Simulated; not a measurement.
**Preparing AlClO (Pmmn) as a host crystal**

Aim: the runs on the perfect crystal AlClO (Pmmn) that a defect calculation needs first.

Main program and level: unnamed code; plane-wave PAW DFT, PBEsol; single point of the host's primitive cell on a dense mesh, in the first sound run; inputs show where later runs differ.

## (1) Starting point

It takes space group Pmmn (No. 59, orthorhombic). The conventional cell has a = 3.139 Å, b = 3.638 Å, c = 8.287 Å, α = 90.00°, β = 90.00°, γ = 90.00°. Nearest to Al lie 4 O at 1.87 to 1.98 Å and 2 Cl at 2.30 Å. Nearest to Cl lie 2 Al at 2.30 Å. Nearest to O lie 4 Al at 1.87 to 1.98 Å. Farther neighbours and most contacts between anions are not listed.

## (2) Primitive cell on a dense mesh

A dense mesh gives the host's converged energy, against which the supercell's sampling is tested.

Contents of dense/input.yaml:

```yaml
crystal:
  lattice:
    - [3.1388512231, 0.0, 0.0]
    - [0.0, 3.6378670591, 0.0]
    - [0.0, 0.0, 8.2874769945]
  atoms:
    - { symbol: Al, position: [0.5, 0.0, 0.9007079656] }
    - { symbol: Al, position: [0.0, 0.5, 0.0992920344] }
    - { symbol: Cl, position: [0.0, 0.0, 0.6983615182] }
    - { symbol: Cl, position: [0.5, 0.5, 0.3016384818] }
    - { symbol: O, position: [0.5, 0.5, 0.9532312664] }
    - { symbol: O, position: [0.0, 0.0, 0.0467687336] }
basis:
  ecutwfc: 420
  xc_grid: 2
hamiltonian:
  xc: pbesol
kpoints:
  mp_grid: { grid: [9, 8, 4] }
scf:
  occupations: { method: fermi_dirac, width: 0.01 }
  max_iter: 80
```

Started as:

```bash
dft run input.yaml --threads 4 --pin off --max-ram 7536MiB --backend cpu --events-out ev --progress --plain --runs-dir out
```

Numbers of over 12 decimals in the logs are rounded to 6 here.

The log of the run:

```text
Engine: dft, x86_64-unknown-linux-gnu
Pseudopotentials: kind: paw
Pseudopotential: Al, paw, valence charge 3, recommended cutoff 420 eV (normal), Al.paw
Pseudopotential: Cl, paw, valence charge 7, recommended cutoff 420 eV (normal), Cl.paw
Pseudopotential: O, paw, valence charge 6, recommended cutoff 420 eV (normal), O.paw
Functional definition: PBEsol
  exchange = pbesol_x
  correlation = pbesol_c
Crystal: 6 atoms, lattice volume = 94.632 Å³
Basis set: ecut = 420 eV, 1805 PW (Γ), exchange–correlation on 48×50×120 points (8 copies of the dense FFT grid, shifted against one another)
Bands: 22, of which v1, the nominal top of the filled ones, is band 16 counted from 1 (15 counted from 0)
Symmetry: 8 space group operations
Space group: Pmmn (ITA 59), of the structure as read, at distance tolerance 4.6e-5 Å
k-points: 75 of 288
Non-local potential: Al, projectors of the file, l = 0: 2, l = 1: 2, l = 2: 1
Non-local potential: Cl, projectors of the file, l = 0: 2, l = 1: 2, l = 2: 2
Non-local potential: O, projectors of the file, l = 0: 2, l = 1: 2, l = 2: 1
PAW form: soft (Blöchl's): semilocal exchange-correlation on the pseudo side does not see the compensation charge
PAW frozen core: Al, regenerated for the run's functional, and the local potential with it (the file was generated under x = pbe(κ = 0.804, μ = 0.219515), c = pbe(β = 0.066725))
PAW frozen core: Cl, regenerated for the run's functional, and the local potential with it (the file was generated under x = pbe(κ = 0.804, μ = 0.219515), c = pbe(β = 0.066725))
PAW frozen core: O, regenerated for the run's functional, and the local potential with it (the file was generated under x = pbe(κ = 0.804, μ = 0.219515), c = pbe(β = 0.066725))
PAW one-centre angular grid: Al, 110 points (default); XC on 64 Gauss nodes
PAW one-centre angular grid: Cl, 110 points (default); XC on 64 Gauss nodes
PAW one-centre angular grid: O, 110 points (default); XC on 64 Gauss nodes
Initial density: superposition of atomic densities (neutral atoms: chi_scale 0, normalization atom), corrected by the library's trained network
Initial wavefunctions: pseudopotential atomic-orbital guess
Functional: x = pbesol(κ = 0.804, μ = 0.123457), c = pbesol(β = 0.046)
SCF iter   1: F=—  HF=-4301.719943 eV  |F-HF|=—  |Δ(HF+E_count)|=         —  Δρ=9.32e-3  dr2=7.02e-2  ethr=1.77e-3  ⟨swp⟩=7.5  Hψ=9983  notcnv=0
preconditioner: auto → Resta (q_TF=auto, 2.277 Å⁻¹)  ε∞=3.2  [insulator: Δε(μ)=5.620 eV  Ē_g=14.453 eV  σ=0.010 eV  W_gap=1.00  n_scr=18 (ndim 8)  ℏωp=21.6 eV  f_vac=0.109  D(μ)=0.00/eV (n_scr^D=0)  ε∞_Penn≈3.2]
SCF iter   2: F=—  HF=-4301.699980 eV  |F-HF|=—  |Δ(HF+E_count)|=   2.00e-2  Δρ=2.19e-3  dr2=4.06e-3  ethr=2.20e-4  ⟨swp⟩=2.1  Hψ=3640  notcnv=0  defer=124
SCF iter   3: F=—  HF=-4301.699458 eV  |F-HF|=—  |Δ(HF+E_count)|=   5.21e-4  Δρ=9.04e-4  dr2=5.71e-4  ethr=1.27e-5  ⟨swp⟩=2.7  Hψ=2739  notcnv=0  defer=49
automatic band count: iteration 3 solves 21 bands in place of 22: the levels show a gap, and the empty bands left out lie too high to hold charge; the band table lists the bands solved (type scf.n_extra_bands for more)
SCF iter   4: F=—  HF=-4301.699518 eV  |F-HF|=—  |Δ(HF+E_count)|=   5.97e-5  Δρ=2.88e-4  dr2=4.76e-5  ethr=1.78e-6  ⟨swp⟩=2.7  Hψ=2657  notcnv=0  defer=49
SCF iter   5: F=—  HF=-4301.699545 eV  |F-HF|=—  |Δ(HF+E_count)|=   2.70e-5  Δρ=3.41e-5  dr2=1.13e-6  ethr=1.49e-7  ⟨swp⟩=2.5  Hψ=2761  notcnv=0  defer=49
SCF iter   6: F=-4301.699547 eV  HF=-4301.699547 eV  |F-HF|=5.63e-8  |Δ(HF+E_count)|=   2.09e-6  Δρ=7.69e-6  dr2=9.32e-8  ethr=3.13e-10  ⟨swp⟩=3.0  Hψ=4117  notcnv=0
SCF 1 converged in 6 iterations: F = -4301.699547 eV  dr2 = 9.32e-8
  greatest PAW one-centre occupation: 0.907 electrons in one spin orbital (limit 2), on the Cl atom at site 3 (counted from 0), in its partial waves of l = 0
SCF converged after 6 iterations
Free energy (F): -4301.699547 eV
Harris-Foulkes:  -4301.699547 eV  (|F-HF|=5.63e-8)
Internal energy: -4301.699547 eV  (E = F + TS)
E sigma→0 (E₀):  -4301.699547 eV
Fermi energy:    5.913495 eV
--- Per-component energies (eV) ---
  E_band       = -86.879471
  E_kinetic    = 731.724629
  E_local      = -1992.559499  (includes V_loc(G=0)·N_el)
  E_nonlocal   = 172.546487
  E_hartree    = 784.589114
  E_xc         = -440.557666
  E_vxc        = -493.630333  (∫ρ·V_xc dr)
  E_paw        = -2498.516714  (= ΣΔE_a)
  E_vpaw       = -74.147891  (= ΣTr[D̂ρ^β])
  E_aug_tail   = 0.005165  (compensation charges beyond the density's cutoff)
  E_ewald      = -1059.196780
  E_core_change = 0.265718  (= ΣΔE_core)
  E_smearing   = -0.000000  (= −TS)
  E_closure    = -0.000000  (closes the sum)
  Σ components = -4301.699547   (vs F -4301.699547, Δ=0.00e0)
```

The job ended after 1.4 s (4 threads of Intel Xeon 6975P-C (Granite Rapids), shared host; peak memory 0.53 GiB; 4.7 s of CPU time).

## (3) Self-consistent run

This step: plane-wave PAW DFT, PBEsol; single point of the defect-free supercell, a test of its k-points.

System of this step: AlClO (Pmmn). It takes space group Pmmn (No. 59, orthorhombic). Conventional cell: a = 3.139 Å, b = 3.638 Å, c = 8.287 Å, α = 90.00°, β = 90.00°, γ = 90.00°. Nearest to Al lie 4 O at 1.87 to 1.98 Å and 2 Cl at 2.30 Å. Nearest to Cl lie 2 Al at 2.30 Å. Nearest to O lie 4 Al at 1.87 to 1.98 Å. Farther neighbours and most contacts between anions are not listed.

Contents of pristine.sampling/input.yaml:

```yaml
crystal:
  lattice:
    - [9.4165536694, 0.0, 0.0]
    - [3.1388512231, 7.2757341181, 0.0]
    - [0.0, 0.0, 8.2874769945]
  atoms:
    - { symbol: Al, position: [0.0, 0.5, 0.9007079656] }
    - { symbol: Al, position: [0.1666666667, 0.0, 0.9007079656] }
    - { symbol: Al, position: [0.0833333333, 0.75, 0.0992920344] }
    - { symbol: Al, position: [0.25, 0.25, 0.0992920344] }
    - { symbol: Cl, position: [0.0, 0.0, 0.6983615182] }
    - { symbol: Cl, position: [0.1666666667, 0.5, 0.6983615182] }
    - { symbol: Cl, position: [0.0833333333, 0.25, 0.3016384818] }
    - { symbol: Cl, position: [0.25, 0.75, 0.3016384818] }
    - { symbol: O, position: [0.0833333333, 0.25, 0.9532312664] }
    - { symbol: O, position: [0.25, 0.75, 0.9532312664] }
    - { symbol: O, position: [0.0, 0.0, 0.0467687336] }
    - { symbol: O, position: [0.1666666667, 0.5, 0.0467687336] }
    - { symbol: Al, position: [0.3333333333, 0.5, 0.9007079656] }
    - { symbol: Al, position: [0.5, 0.0, 0.9007079656] }
    - { symbol: Al, position: [0.4166666667, 0.75, 0.0992920344] }
    - { symbol: Al, position: [0.5833333333, 0.25, 0.0992920344] }
    - { symbol: Cl, position: [0.3333333333, 0.0, 0.6983615182] }
    - { symbol: Cl, position: [0.5, 0.5, 0.6983615182] }
    - { symbol: Cl, position: [0.4166666667, 0.25, 0.3016384818] }
    - { symbol: Cl, position: [0.5833333333, 0.75, 0.3016384818] }
    - { symbol: O, position: [0.4166666667, 0.25, 0.9532312664] }
    - { symbol: O, position: [0.5833333333, 0.75, 0.9532312664] }
    - { symbol: O, position: [0.3333333333, 0.0, 0.0467687336] }
    - { symbol: O, position: [0.5, 0.5, 0.0467687336] }
    - { symbol: Al, position: [0.6666666667, 0.5, 0.9007079656] }
    - { symbol: Al, position: [0.8333333333, 0.0, 0.9007079656] }
    - { symbol: Al, position: [0.75, 0.75, 0.0992920344] }
    - { symbol: Al, position: [0.9166666667, 0.25, 0.0992920344] }
    - { symbol: Cl, position: [0.6666666667, 0.0, 0.6983615182] }
    - { symbol: Cl, position: [0.8333333333, 0.5, 0.6983615182] }
    - { symbol: Cl, position: [0.75, 0.25, 0.3016384818] }
    - { symbol: Cl, position: [0.9166666667, 0.75, 0.3016384818] }
    - { symbol: O, position: [0.75, 0.25, 0.9532312664] }
    - { symbol: O, position: [0.9166666667, 0.75, 0.9532312664] }
    - { symbol: O, position: [0.6666666667, 0.0, 0.0467687336] }
    - { symbol: O, position: [0.8333333333, 0.5, 0.0467687336] }
basis:
  ecutwfc: 420
  xc_grid: 2
hamiltonian:
  xc: pbesol
kpoints:
  mp_grid: { grid: [1, 1, 1] }
scf:
  occupations: { method: fermi_dirac, width: 0.01 }
  max_iter: 80
```

The log of the run:

```text
[...]
Crystal: 36 atoms, lattice volume = 567.794 Å³
Basis set: ecut = 420 eV, 11065 PW (Γ), exchange–correlation on 128×108×120 points (8 copies of the dense FFT grid, shifted against one another)
Bands: 132, of which v1, the nominal top of the filled ones, is band 96 counted from 1 (95 counted from 0)
Symmetry: 24 space group operations
[...]
k-points: 1
[...]
SCF iter   1: F=—  HF=-25809.554698 eV  |F-HF|=—  |Δ(HF+E_count)|=         —  Δρ=8.96e-3  dr2=3.72e-1  ethr=1.77e-3  ⟨swp⟩=7.0  Hψ=622  notcnv=0  defer=10
[...]
SCF iter   7: F=-25809.448615 eV  HF=-25809.448615 eV  |F-HF|=3.32e-8  |Δ(HF+E_count)|=   4.14e-7  Δρ=1.96e-6  dr2=2.30e-8  ethr=2.60e-10  ⟨swp⟩=1.0  Hψ=294  notcnv=0
SCF 1 converged in 7 iterations: F = -25809.448615 eV  dr2 = 2.30e-8
[...]
SCF converged after 7 iterations
Free energy (F): -25809.448615 eV
[...]
Internal energy: -25809.448615 eV  (E = F + TS)
E sigma→0 (E₀):  -25809.448615 eV
Fermi energy:    5.814771 eV
[...]
```

Elapsed: 1.2 s, on 4 threads; peak memory 0.67 GiB; 3.6 s of CPU time.

Numbers from this step:

```
energy over dense mesh : 0.02080 eV/atom
```

## (4) Defect free supercell relaxed from its symmetric sites

This cell, the one that will hold the defects, is built from the relaxed host. Its coarser k-points can move the atoms a little, so it is relaxed from the symmetric sites, as the reference for the test of stability.

This step: plane-wave PAW DFT, PBEsol; relaxation of the defect-free supercell from its symmetric sites.

pristine.symmetric/input.yaml, as its differences from pristine.sampling/input.yaml of step 3:

```diff
@@ -52 +52,12 @@
   max_iter: 80
+output:
+  forces: true
+relax:
+  f_tol: 0.01
+  max_steps: 60
+  escape_saddle: false
+checkpoint:
+  write: "../pristine.symmetric.run"
+  compress: false
+  write_wavefunctions: false
+  write_every: 100000
```

The log of the run:

```text
[... repeated set-up lines and file paths are left out, and long positions are rounded to six places ...]
[...]
Crystal: 36 atoms, lattice volume = 567.794 Å³
Basis set: ecut = 420 eV, 11065 PW (Γ), exchange–correlation on 128×108×120 points (8 copies of the dense FFT grid, shifted against one another)
Bands: 132, of which v1, the nominal top of the filled ones, is band 96 counted from 1 (95 counted from 0)
Symmetry: 24 space group operations
[...]
k-points: 1
[...]
SCF iter   1: F=—  HF=-25809.554698 eV  |F-HF|=—  |Δ(HF+E_count)|=         —  Δρ=8.96e-3  dr2=3.72e-1  ethr=1.77e-3  ⟨swp⟩=7.0  Hψ=622  notcnv=0  defer=10
[...]
SCF iter   6: F=-25809.448615 eV  HF=-25809.448615 eV  |F-HF|=3.46e-7  |Δ(HF+E_count)|=   1.02e-5  Δρ=9.07e-6  dr2=4.99e-7  ethr=1.30e-9  ⟨swp⟩=5.0  Hψ=472  notcnv=0
SCF 1 converged in 6 iterations: F = -25809.448615 eV  dr2 = 4.99e-7
[...]
relax step   1: F+E_penalty+E_count = -25809.44861537 eV  Δ(F+E_penalty+E_count) = +0.000e0 eV  max|allowed force component| = 9.233e-3 eV/Å  Δτ_max = 0.0000 Å  (6 SCF iters, dr2 threshold 2.50e-6 eV, accepted)
[...]
iter 1 solved again at ethr=2.63e-10 eV; its pass at ethr=3.10e-3 eV (dr2=5.05e-7 eV) is discarded
[...]
SCF iter   3: F=-25809.448615 eV  HF=-25809.448615 eV  |F-HF|=1.41e-8  |Δ(HF+E_count)|=   2.15e-7  Δρ=1.79e-6  dr2=1.78e-8  ethr=5.21e-11  ⟨swp⟩=4.0  Hψ=408  notcnv=0
SCF 2 converged in 3 iterations: F = -25809.448615 eV  dr2 = 1.78e-8
relax step   2: F+E_penalty+E_count = -25809.44861547 eV  Δ(F+E_penalty+E_count) = -1.043e-7 eV  max|allowed force component| = 9.263e-3 eV/Å  Δτ_max = 0.0000 Å  (3 SCF iters, accepted)
SCF converged after 3 iterations
Free energy (F): -25809.448615 eV
[...]
Internal energy: -25809.448615 eV  (E = F + TS)
E sigma→0 (E₀):  -25809.448615 eV
Fermi energy:    5.814759 eV
[...]
--- Forces (eV/Å), atoms counted from 1 ---
  atom   1  Al     0.00000000     0.00000000     0.00608612
  atom   2  Al     0.00000000     0.00000000     0.00608612
  atom   3  Al     0.00000000     0.00000000    -0.00608612
  atom   4  Al     0.00000000    -0.00000000    -0.00608612
  atom   5  Cl     0.00000000    -0.00000000     0.00926282
  atom   6  Cl     0.00000000    -0.00000000     0.00926282
  atom   7  Cl    -0.00000000    -0.00000000    -0.00926282
  atom   8  Cl    -0.00000000    -0.00000000    -0.00926282
  atom   9  O     -0.00000000    -0.00000000     0.00245888
  atom  10  O     -0.00000000     0.00000000     0.00245888
  atom  11  O     -0.00000000    -0.00000000    -0.00245888
  atom  12  O      0.00000000    -0.00000000    -0.00245888
  atom  13  Al     0.00000000     0.00000000     0.00608612
  atom  14  Al     0.00000000    -0.00000000     0.00608612
  atom  15  Al     0.00000000     0.00000000    -0.00608612
  atom  16  Al     0.00000000    -0.00000000    -0.00608612
  atom  17  Cl     0.00000000    -0.00000000     0.00926282
  atom  18  Cl     0.00000000     0.00000000     0.00926282
  atom  19  Cl    -0.00000000    -0.00000000    -0.00926282
  atom  20  Cl    -0.00000000     0.00000000    -0.00926282
  atom  21  O      0.00000000     0.00000000     0.00245888
  atom  22  O      0.00000000     0.00000000     0.00245888
  atom  23  O      0.00000000     0.00000000    -0.00245888
  atom  24  O      0.00000000     0.00000000    -0.00245888
  atom  25  Al     0.00000000    -0.00000000     0.00608612
  atom  26  Al     0.00000000    -0.00000000     0.00608612
  atom  27  Al     0.00000000    -0.00000000    -0.00608612
  atom  28  Al     0.00000000    -0.00000000    -0.00608612
  atom  29  Cl     0.00000000     0.00000000     0.00926282
  atom  30  Cl     0.00000000    -0.00000000     0.00926282
  atom  31  Cl    -0.00000000     0.00000000    -0.00926282
  atom  32  Cl    -0.00000000     0.00000000    -0.00926282
  atom  33  O      0.00000000    -0.00000000     0.00245888
  atom  34  O      0.00000000    -0.00000000     0.00245888
  atom  35  O      0.00000000     0.00000000    -0.00245888
  atom  36  O      0.00000000     0.00000000    -0.00245888
  max |Σ_I F_I| component: 6.07e-18 eV/Å
--- Relaxed structure (2 steps of the walk, 2 accepted, 0 SCFs on fresh bases) ---
  F+E_penalty+E_count = -25809.44861547 eV   max|allowed force component| = 9.263e-3 eV/Å
  atoms:
    - { symbol: Al, position: [0.0, 0.5, 0.900708] }
    - { symbol: Al, position: [0.166667, 0.0, 0.900708] }
    - { symbol: Al, position: [0.083333, 0.750000, 0.099292] }
    - { symbol: Al, position: [0.25, 0.25, 0.099292] }
    - { symbol: Cl, position: [0.0, 0.0, 0.6983615182] }
    - { symbol: Cl, position: [0.166667, 0.5, 0.6983615182] }
    - { symbol: Cl, position: [0.083333, 0.25, 0.301638] }
    - { symbol: Cl, position: [0.250000, 0.750000, 0.301638] }
    - { symbol: O, position: [0.083333, 0.25, 0.953231] }
    - { symbol: O, position: [0.250000, 0.750000, 0.953231] }
    - { symbol: O, position: [0.0, 0.0, 0.046769] }
    - { symbol: O, position: [0.166667, 0.5, 0.046769] }
    - { symbol: Al, position: [0.333333, 0.5, 0.900708] }
    - { symbol: Al, position: [0.5, 0.0, 0.900708] }
    - { symbol: Al, position: [0.416667, 0.750000, 0.099292] }
    - { symbol: Al, position: [0.583333, 0.25, 0.099292] }
    - { symbol: Cl, position: [0.333333, 0.0, 0.6983615182] }
    - { symbol: Cl, position: [0.5, 0.5, 0.6983615182] }
    - { symbol: Cl, position: [0.416667, 0.25, 0.301638] }
    - { symbol: Cl, position: [0.583333, 0.750000, 0.301638] }
    - { symbol: O, position: [0.416667, 0.25, 0.953231] }
    - { symbol: O, position: [0.583333, 0.750000, 0.953231] }
    - { symbol: O, position: [0.333333, 0.0, 0.046769] }
    - { symbol: O, position: [0.5, 0.5, 0.046769] }
    - { symbol: Al, position: [0.666667, 0.5, 0.900708] }
    - { symbol: Al, position: [0.833333, 0.0, 0.900708] }
    - { symbol: Al, position: [0.75, 0.750000, 0.099292] }
    - { symbol: Al, position: [0.916667, 0.25, 0.099292] }
    - { symbol: Cl, position: [0.666667, 0.0, 0.6983615182] }
    - { symbol: Cl, position: [0.833333, 0.5, 0.6983615182] }
    - { symbol: Cl, position: [0.750000, 0.25, 0.301638] }
    - { symbol: Cl, position: [0.916667, 0.750000, 0.301638] }
    - { symbol: O, position: [0.750000, 0.25, 0.953231] }
    - { symbol: O, position: [0.916667, 0.750000, 0.953231] }
    - { symbol: O, position: [0.666667, 0.0, 0.046769] }
    - { symbol: O, position: [0.833333, 0.5, 0.046769] }
```

The job ended after 1.5 s (4 threads; peak memory 0.7 GiB; 4.7 s of CPU time).

Hardly anything moved in the relaxation; the energy changed by under 0.2 meV an atom.

[end of part 1 of 2]

[Logs are printed without paths, hosts, clocks, repeated set-up lines and the standing remarks that a program may print on its own settings, such as how far it seeks lower states.]

[Hosts, paths, dates, database ids (printed as entryN), source tags and the programs' standing remarks are cut or masked in the printed files.]

[Runs of the host that timed out are not shown.]

[For some hosts the program warned that the k-mesh of the response run may be too coarse for force constants and the static dielectric constant; such warnings are not always shown.]
